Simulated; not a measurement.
# LiF (Griceite, Fm-3m): ε0 across the axis, mean against strain, fitted and tested on a withheld row

System: LiF (Griceite, Fm-3m), 1 Li and 1 F in the cell. From the study “LiF (Griceite, Fm-3m) under uniaxial strain along [001]”.

Method: DFT LDA, scalar-relativistic, plane waves, PAW; PAW set soft_1. Settings shared by all rows: cutoff 420 eV. The PAW files were made for PBE; the program adapts parts of them to the functional of the run, but their partial waves stay those of PBE, an approximation that was not tested in this session. Only the zone centre was solved, so an instability at another wavevector cannot show here.

Stress is positive in compression; energies are extrapolated to zero smearing, and E0 is that at rest; the edges not held and the atoms are relaxed in each cell.

The table, with one value held back:

```csv
strain (%),"ε0 across the axis, mean"
-4,?
-3,9.688
-2,9.100
-1,8.621
0,8.227
1,7.887
2,7.597
3,7.345
4,7.122
```

**Question.** Choose a law, fit it, and give the withheld ε0 across the axis, mean (strain = -4 %).

**Law.** No simple law fixes how ε0 follows the strain; it is smooth while the state stays the same, so a cubic is fitted. In symbols, ε0 = c0 + c1 x + c2 x² + c3 x³, x in %.

**Fit.** Least squares on 8 rows gives c0 = 8.22092, c1 = -0.36659, c2 = 0.032897 and c3 = -0.0025227.

```csv
strain (%),computed,fit,computed − fit
-3,9.688,9.6849,0.0031
-2,9.100,9.1059,-0.0059
-1,8.621,8.6229,-0.0019
0,8.227,8.2209,0.0061
1,7.887,7.8847,0.0023
2,7.597,7.5991,-0.0021
3,7.345,7.3491,-0.0041
4,7.122,7.1195,0.0025
```

At zero strain ε0 changes by -4.46 % for each percent of strain.

**Prediction.** At strain = -4 % the law predicts 10.3751. The computed value is 10.423, 0.0479 above the prediction (0.5 % of it). The row lies beyond the fitted rows, so this is an extrapolation. The miss is 12 times the rms residual of the fit, 0.0038.

So the prediction fails: the law follows the fitted rows but not this one.

Measured cost of this study's runs, whether or not they are used above (LDA, LiF, 2 atoms, cutoff 420 eV), all on 4 threads of Arm Neoverse V1, shared host:

| run | k-mesh | runs | wall time |
| --- | --- | --- | --- |
| cell relaxation | 10×10×10 | 2 | 0.58 to 1.7 s each |
| cell relaxation | 12×12×12 | 9 | 1.1 to 3.1 s each |
| DFPT phonons | 12×12×12 | 9 | 4 to 10 s each |

[Logs are printed without paths, hosts, clocks, repeated set-up lines and the standing remarks that a program may print on its own settings, such as how far it seeks lower states.]

[Hosts, paths, dates, database ids (printed as entryN), source tags and the programs' standing remarks are cut or masked in the printed files.]
